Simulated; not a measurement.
# Sc_Mg in MgF2 (P4_2/mnm), charge +1, part 2 of 2

How does the lattice of MgF2 (P4_2/mnm) respond to Sc_Mg at charge +1, and which states lie at the filling edge? The model is a cell of 72 host atoms with 1 Mg taken out and 1 Sc put in.

Plane-wave PAW DFT, PBEsol; relaxation and single points of a defect supercell at fixed charge in a uniform background.

So far: The starting structure; Geometry, PBEsol.

## 3. Single point on the relaxed structure

Level of this step: plane-wave PAW DFT, PBEsol; single point of a charged defect supercell on the structure relaxed with PBEsol; PAW set soft_1.

The relaxed structure is kept and the sampling changed to a 2×2×2 shifted mesh. This run also reports how far each state near the gap is spread.

The sampling is now a 2×2×2 shifted mesh.

The input, qp1.point/input.yaml:

```yaml
crystal:
  checkpoint: "../qp1.relax.run"
  host: checkpoint
total_charge: 1
basis:
  ecutwfc: 420
  xc_grid: 2
hamiltonian:
  xc: pbesol
  pseudopotentials: { kind: paw, paw: { folder: soft_1 }, xc_functional: pbe }
kpoints:
  mp_grid: { grid: [2, 2, 2], shift: [0.5, 0.5, 0.5] }
scf:
  occupations: { method: fermi_dirac, width: 0.01 }
  max_iter: 100
output:
  forces: true
  eigenvalues: true
  charged_corrections:
    epsilon: [2.03, 2.03, 2.06]
    static_epsilon: [5.73, 5.73, 4.84]
    defect_position: [0.5, 0.5, 0.666667]
  eigenstates: { localisation: true }
  populations: true
checkpoint:
  read: "../qp1.relax.run"
  write: "../qp1.point.run"
  compress: false
  write_wavefunctions: false
  write_every: 100000
```

Started as:

```
$ dft run input.yaml --threads 4 --pin off --max-ram 15073MiB --backend cpu --events-out ev --progress --plain --runs-dir out
```

Numbers of over 12 decimals in the logs are rounded to 6 here.

Log:

```text
[...]
crystal.checkpoint: the structure is that of <dir>, a `relax` run, at its step 5: its result, under pbesol at a charge of 1 e; 72 atoms read, 0 with a starting moment; crystal.structure_sha256 for this input is
[...]
Crystal: 72 atoms, lattice volume = 791.292 Å³
Basis set: ecut = 420 eV, 15483 PW (Γ), exchange–correlation on 128×128×128 points (8 copies of the dense FFT grid, shifted against one another)
Bands: 360, of which v1, the nominal top of the filled ones, is band 288 counted from 1 (287 counted from 0)
Symmetry: 1 space group operations
[...]
k-points: 4 of 8 (time reversal used)
[...]
SCF iter   3: F=-84637.811398 eV  HF=-84637.811398 eV  |F-HF|=3.20e-9  |Δ(HF+E_count)|=   5.11e-7  Δρ=2.89e-6  dr2=2.73e-8  ethr=1.74e-11  ⟨swp⟩=7.8  Hψ=4947  notcnv=0
SCF 1 converged in 3 iterations: F = -84637.811398 eV  dr2 = 2.73e-8
[...]
SCF converged after 3 iterations
Free energy (F): -84637.811398 eV
[...]
Internal energy: -84637.811398 eV  (E = F + TS)
E sigma→0 (E₀):  -84637.811398 eV
Fermi energy:    5.281109 eV
[...]
--- Forces (eV/Å), atoms counted from 1 ---
  atom   1  Mg    -0.00038692    -0.00063329    -0.00024531
  atom   2  Mg     0.00042905     0.00006541    -0.00082407
  [... 12 atoms left out ...]
  atom  15  F     -0.00638936    -0.00658086    -0.00015427
  [... 12 atoms left out ...]
  atom  28  F      0.00079910    -0.00039808    -0.00785571
  [... 5 atoms left out ...]
  atom  34  F      0.00087214    -0.00073190     0.00786661
  [... 13 atoms left out ...]
  atom  48  F     -0.00033750     0.00038290    -0.00774155
  [... 4 atoms left out ...]
  atom  53  F     -0.00025281     0.00039659     0.00008666
  atom  54  F     -0.00061753     0.00039223     0.00764926
  [... 1 atom left out ...]
  atom  56  Mg     0.00034231    -0.00069507    -0.00266879
  [... 5 atoms left out ...]
  atom  62  Mg     0.00006289    -0.00008828     0.00254487
  [... 5 atoms left out ...]
  atom  68  Sc    -0.00125598     0.00195053     0.00038439
  [... 2 atoms left out ...]
  atom  71  F      0.00683595     0.00667229    -0.00018218
  [... 1 atom left out ...]
  max |Σ_I F_I| component: 1.24e-5 eV/Å
[...]
F Makov-Payne    = n/a  (the rows are of the electrons' constant alone; dft place-levels tells what screens the charge)
[...]
--- Band table (eV) ---
[...]
[... further k-points left out ...]
--- Löwdin populations: 72 sites ---
  site symbol       q [e]
     0     Mg      8.3421
     1     Mg      8.3413
  [... 12 atoms left out ...]
    14      F      7.5983
  [... 12 atoms left out ...]
    27      F      7.6010
  [... 5 atoms left out ...]
    33      F      7.6010
  [... 13 atoms left out ...]
    47      F      7.6009
  [... 4 atoms left out ...]
    52      F      7.7719
    53      F      7.6009
  [... 1 atom left out ...]
    55     Mg      8.3373
  [... 5 atoms left out ...]
    61     Mg      8.3373
  [... 5 atoms left out ...]
    67     Sc      9.6510
  [... 2 atoms left out ...]
    70      F      7.5983
  [... 1 atom left out ...]
  spilling = 0.004145 (of n_electrons = 576.000000)
```

It took 71 s on 4 threads of Arm Neoverse V1, shared host; peak memory 4.9 GiB; 4.7 min of CPU time.

Under PBEsol at a 2×2×2 shifted mesh the largest force component on this structure is 0.01 eV/Å.

States next to the filling edge at the first k-point, on the run's own zero (eigenstates.tsv). The participation number counts the atoms that a state is spread over, of 72; bands count from 0.

```
spin  band  energy (eV)  occupation  participation  largest share on  share
both   282        2.026        2.00           32.0               F17   0.06
both   283        2.026        2.00           26.4               F33   0.05
both   284        2.095        2.00           34.8               F17   0.05
both   285        2.104        2.00           23.8               F11   0.07
both   286        2.127        2.00           20.9                F6   0.06
both   287        2.306        2.00           37.1               F40   0.04
both   288        8.255        0.00            1.6              Sc68   0.79
both   289        8.429        0.00            1.5              Sc68   0.80
both   290        8.443        0.00            1.6              Sc68   0.79
both   291        9.880        0.00           70.5               F28   0.02
both   292       10.468        0.00            1.9              Sc68   0.71
```

Under PBEsol at the first k-point of a 2×2×2 shifted mesh, the highest filled state is spread over 37 of 72 atoms, and the lowest empty one, 5.95 eV above it, is spread over 2 of 72 atoms.

Löwdin populations of the atoms near the centre, and their excess over far atoms of the same element, which can also hold differences between inequivalent host sites (the log counts sites from 0):

```
atom  distance from the centre (Å)  electrons  excess
Sc68                          0.01      9.651       -
 F15                          2.00      7.598  -0.176
 F54                          2.01      7.601  -0.174
 F34                          2.01      7.601  -0.174
 F71                          2.01      7.598  -0.176
 F48                          2.02      7.601  -0.174
 F28                          2.02      7.601  -0.174
Mg56                          3.12      8.337  -0.005
```

From the caveats of place-levels on the PBEsol run of this state at a 2×2×2 shifted mesh, each cut to its opening words:

- charge +1: it parts from the run at its places by a charge that spreads by about 2 Å along one vector (1.6 Å or more is wide), by the spins about the atoms, where the [...]
- charge +1: its alignment with the host at atomic sites is doubtful: the mean over the far sites moves by +0.0567 eV from their farther parts to their nearer, more than [...]
- charge +1: its displacements don't fall off away from the defect: farther atoms stand 0.015 Å off the host's places

## 4. What came out

```yaml
charge: +1
total_moment: none, the run has no spin polarisation
energy_gained_in_the_first_finished_relaxation_of_this_state_as_set_up: 1.23 eV, from the randomly displaced start
largest_displacement_from_the_ideal_sites: 0.07 Å
neighbours_of_sc68: F 2.00, F 2.00, F 2.01, F 2.01, F 2.01, F 2.01 Å
move_of_sc68_off_its_site: 0.00 Å
highest_filled_state_at_the_first_k_point: spread over 37 of 72 atoms
lowest_empty_state_at_the_first_k_point: 5.95 eV above it, spread over 2 of 72 atoms
```

What this shows: At charge +1 the cell relaxes by 1.23 eV from its start (a figure that depends in part on that start) in its first finished relaxation; after the last one (PBEsol) atoms stand up to 0.07 Å from the ideal sites; at the first k-point the highest filled state is spread over 37 of 72 atoms and the lowest empty one lies 5.95 eV above it. place-levels (PBEsol) holds charge +1 at 0 μB, and puts (+1/0) at 6.26 eV above the valence top, with a gap of 6.89 eV. The energy fell by 1.232 eV from the randomly displaced start; against the sites as typed, Mg13 ends farthest off, by 0.07 Å, once the mean shift is taken out. Against a neutral run at the same places, place-levels reads the difference in charge as wide (1.97 Å where it is widest against the cell, wide from 1.59 Å); the carrier so read can be that of either run. What this leaves open: PBEsol makes the gap too small and tends to spread out bound carriers.

[Logs are printed without paths, hosts, clocks, repeated set-up lines and the standing remarks that a program may print on its own settings, such as how far it seeks lower states.]

[Hosts, paths, dates, database ids (printed as entryN), source tags and the programs' standing remarks are cut or masked in the printed files.]

[A defect's name tells the site on which it was built; relaxed atoms can leave that site.]

[For some hosts the program warned that the k-mesh of the response run may be too coarse for force constants and the static dielectric constant; such warnings are not shown here.]
